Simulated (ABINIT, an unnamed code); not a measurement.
## A GW run on Cs2GeF6 (Fm-3m) in ABINIT, with inputs changed

What do changed inputs do to GW on Cs2GeF6 (Fm-3m)?

Method: LDA and many-body steps on it, plane waves, in ABINIT 10.8.3.

This is a report of a sequence of runs, with most program output left out.

The database entry behind the starting cell is an old determination (1927), so it need not match the best structure at ambient conditions.

## 1. Starting point

Symmetry: Fm-3m, No. 225, cubic system. The conventional cell has a = 8.990 Å, b = 8.990 Å, c = 8.990 Å, α = 90.00°, β = 90.00°, γ = 90.00°. Nearest to Cs lie 12 F at 3.21 Å. Nearest to Ge lie 6 F at 1.80 Å. F has 1 Ge at 1.80 Å and 4 Cs at 3.21 Å nearest. Farther neighbours and most contacts between anions are not listed.

As a file:

```cif
data_structure
_symmetry_space_group_name_H-M 'P 1'
_symmetry_Int_Tables_number 1
_cell_length_a 6.3569
_cell_length_b 6.3569
_cell_length_c 6.3569
_cell_angle_alpha 60.000
_cell_angle_beta 60.000
_cell_angle_gamma 60.000
_cell_volume 181.64
loop_
_atom_site_label
_atom_site_type_symbol
_atom_site_fract_x
_atom_site_fract_y
_atom_site_fract_z
_atom_site_occupancy
Cs1 Cs 0.25000 0.25000 0.25000 1
Cs2 Cs 0.75000 0.75000 0.75000 1
Ge3 Ge 0.00000 0.00000 0.00000 1
F4 F 0.80000 0.20000 0.20000 1
F5 F 0.20000 0.80000 0.20000 1
F6 F 0.20000 0.80000 0.80000 1
F7 F 0.80000 0.20000 0.80000 1
F8 F 0.20000 0.20000 0.80000 1
F9 F 0.80000 0.80000 0.20000 1
```

The cell and positions come from the Crystallography Open Database and are kept as given unless a step says otherwise. Spin-orbit coupling is left out unless a step names it.

## 2. Screening, 2×2×2 mesh, 145 bands, screening to 141.5 eV

This step: ABINIT 10.8.3; RPA screening on LDA, plane waves, norm-conserving pseudopotentials.

The RPA dielectric matrix is built and inverted for each q.

run.abi

```
acell 3*1.0 Angstrom
rprim 
  0.000000000000 4.495000000000 4.495000000000
  4.495000000000 0.000000000000 4.495000000000
  4.495000000000 4.495000000000 0.000000000000
ntypat 3
znucl 55 32 9
natom 9
typat 1 1 2 3 3 3 3 3 3
xred 
  0.250000000000 0.250000000000 0.250000000000
  0.750000000000 0.750000000000 0.750000000000
  0.000000000000 0.000000000000 0.000000000000
  0.800000000000 0.200000000000 0.200000000000
  0.200000000000 0.800000000000 0.200000000000
  0.200000000000 0.800000000000 0.800000000000
  0.800000000000 0.200000000000 0.800000000000
  0.200000000000 0.200000000000 0.800000000000
  0.800000000000 0.800000000000 0.200000000000
pp_dirpath "pseudos"
pseudos "Cs.upf, Ge.upf, F.upf"
ecut 56
ngkpt 2 2 2
nshiftk 1
shiftk 0 0 0
kptopt 1
chksymbreak 0
istwfk *1
occopt 1
irdwfk 1
optdriver 3
nband 145
ecuteps 5.2
inclvkb 2
awtr 1
symchi 1
indata_prefix "in"
outdata_prefix "out"
tmpdata_prefix "tmp"
```

Command:

```
$ OMP_NUM_THREADS=1 mpirun -n 8 abinit run.abi > log
```

Run time: 1.8 min. Hardware: 8 MPI ranks of Intel Xeon Platinum 8375C at 2.90GHz (Ice Lake), shared host; peak memory 8.6 GiB; 14 min of CPU time.

This step gave:

| Property | Result |
| --- | --- |
| ε∞ with local fields, on this mesh, along the program's q direction | 2.012 |
| the same without local fields | 2.298 |
| plasma frequency | 24.95 eV |
| plane waves in the screening matrix | 725 |

Local fields lower ε∞ by 12 %. On a Γ-centred mesh this coarse the value itself is usually too large, while a short band sum pulls it down.

## 3. Base

The self-energy is evaluated for the states that the input lists, and the levels follow from it, in one-shot runs by the linearised quasiparticle equation.

This step: G0W0 on LDA, plane waves, norm-conserving pseudopotentials.

Changes to run.abi since step 2:

```diff
@@ -30,8 +30,15 @@
 irdwfk 1
-optdriver 3
+optdriver 4
 nband 145
+gwcalctyp 0
+ecutsigx 56
+symsigma 1
+nkptgw 1
+kptgw 
+  0.0000000000 0.0000000000 0.0000000000
+bdgw 
+  39 44
 ecuteps 5.2
-inclvkb 2
-awtr 1
-symchi 1
+irdscr 1
+ppmodel 1
 indata_prefix "in"
```

The job ended after 21 s (8 MPI ranks; peak memory 4.9 GiB).

This step gave:

```
G0W0 gap on the points computed              : 10.51 eV
starting gap on the mesh                     : 6.312 eV
k of the valence top                         : 0, 0, 0
k of the conduction bottom                   : 0, 0, 0
Z at the valence top                         : 0.805
Z at the conduction bottom                   : 0.888
least direct G0W0 gap on the computed points : 10.51 eV
```

The gap on the mesh goes from 6.31 eV to 10.51 eV, a correction of +4.20 eV.

## 4. Smaller part of the screening matrix

Changes to run.abi since step 3:

```diff
@@ -40,3 +40,3 @@
   39 44
-ecuteps 5.2
+ecuteps 2.6
 irdscr 1
```

The job ended after 16 s (8 MPI ranks; peak memory 4.5 GiB; 2.1 min of CPU time).

Numbers from this step:

* G0W0 gap on the points computed: 10.95 eV
* starting gap on the mesh: 6.312 eV
* k of the valence top: 0, 0, 0
* k of the conduction bottom: 0, 0, 0
* Z at the valence top: 0.824
* Z at the conduction bottom: 0.893
* least direct G0W0 gap on the computed points: 10.95 eV

## 5. The runs together

Times are wall times on 8 MPI ranks of Intel Xeon Platinum 8375C at 2.90GHz (Ice Lake), shared host, good to a factor of about two. A run's time includes the screening step that it read.

| run | mesh | bands | screening cutoff (eV) | DFT gap (eV) | gap on the mesh (eV) | direct (eV) | ε∞ used | time |
| --- | --- | --- | --- | --- | --- | --- | --- | --- |
| base | 2×2×2 | 145 | 141.5 | 6.312 | 10.511 | 10.511 | 2.01 | 2.1 min |
| smaller part of the screening matrix | 2×2×2 | 145 | 70.7 | 6.312 | 10.953 | 10.953 | 2.01 | 2.1 min |

## 6. Results

- base: 10.511 eV
- smaller part of the screening matrix: 10.953 eV
- known limits: not at the basis limit; no spin-orbit coupling; coarse k mesh

Smaller part of the screening matrix: +0.442 eV against base (keys changed: ecuteps). Bands and cutoff are finite, so the gap is not at the basis limit. The miss can reach some tenths of an eV and take either sign; the mesh is an error of its own. In the G0W0 runs levels were corrected at 1 k point alone, so a gap called «on the mesh» is the least over those, and an edge elsewhere would be missed. The 2×2×2 mesh is coarse for this cell, which bears on the long-range parts of exchange and screening. The many-body steps are scalar-relativistic: spin-orbit coupling is not in them.

[Paths, hosts, dates, memory and timing lines, banners, echoed tables and standing remarks are left out of the program output.]

[Logs are printed without paths, hosts, clocks, repeated set-up lines and the standing remarks that a program may print on its own settings, such as how far it seeks lower states.]

[Runs of the session that timed out or met a known fault of the program may be left out.]

[Hosts, paths, dates, database ids (printed as entryN), source tags and the programs' standing remarks are cut or masked in the printed files.]

[G0W0 gaps are taken among the corrected bands and points alone; a level outside them can change the order at an edge.]

[Where the unnamed code stands beside ABINIT at settings called matched, ABINIT's density can come from a denser mesh and the files from another edition; pairs whose starting gaps differed by over 0.03 eV were left out, so agreement reads better than it is.]
